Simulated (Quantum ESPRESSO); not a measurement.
# CaO (Lime): pressure against volume, fitted and tested on a withheld row

System: CaO (Lime), 1 Ca and 1 O in the cell, space group Fm-3m. From the study “CaO (Lime): the LO frequency by hand”.

Method: DFT LDA, scalar-relativistic, plane waves, GBRV ultrasoft pseudopotentials (Quantum ESPRESSO 7.5). Settings shared by all rows: cutoff 55 Ry, 8×8×8 k-mesh, fixed occupations, SCF threshold 1.00e-12 Ry.

Each row is one run; the cell is scaled evenly and the fractional positions agree within 0.0002.

The table, with one value held back (times on 4 MPI ranks of Arm Neoverse V2, shared host):

| volume (Å³/atom) | pressure (GPa) | time |
| --- | --- | --- |
| 12.281 | 9.04 | 3.3 s |
| 12.673 | 4.09 | 3.4 s |
| 13.065 | ? | 3.4 s |
| 13.457 | -3.68 | 3.7 s |
| 13.849 | -6.71 | 3.5 s |

**Question.** Choose a law, fit it, and give the withheld pressure (volume = 13.065 Å³/atom).

**Law.** The bulk modulus is B = −dP/d ln V, and it changes with volume, so the pressure is fitted as a parabola in u = ln(V/13.065). In symbols, P = c0 + c1 u + c2 u², with pressure in GPa.

**Fit.** Least squares on 4 rows gives c0 = -0.11505, c1 = -129.861 and c2 = 289.641.

| volume (Å³/atom) | u | computed | fit | computed − fit |
| --- | --- | --- | --- | --- |
| 12.281 | -0.061884 | 9.04 | 9.030 | 0.010 |
| 12.673 | -0.030463 | 4.09 | 4.110 | -0.020 |
| 13.457 | 0.029563 | -3.68 | -3.701 | 0.021 |
| 13.849 | 0.058276 | -6.71 | -6.699 | -0.011 |

At V = 13.065, where u = 0, the slope gives B = −dP/d ln V = 130 GPa. The fit crosses zero pressure at u = -8.8e-4, V = 13.05 Å³/atom.

**Prediction.** At volume = 13.065 Å³/atom, u = 0, so the law predicts -0.115 GPa. The computed value is -0.11 GPa, within one unit of its last digit of the prediction. The row lies between fitted rows, so this is an interpolation.

[Hosts, paths, dates, database ids (printed as entryN), source tags and the programs' standing remarks are cut or masked in the printed files.]
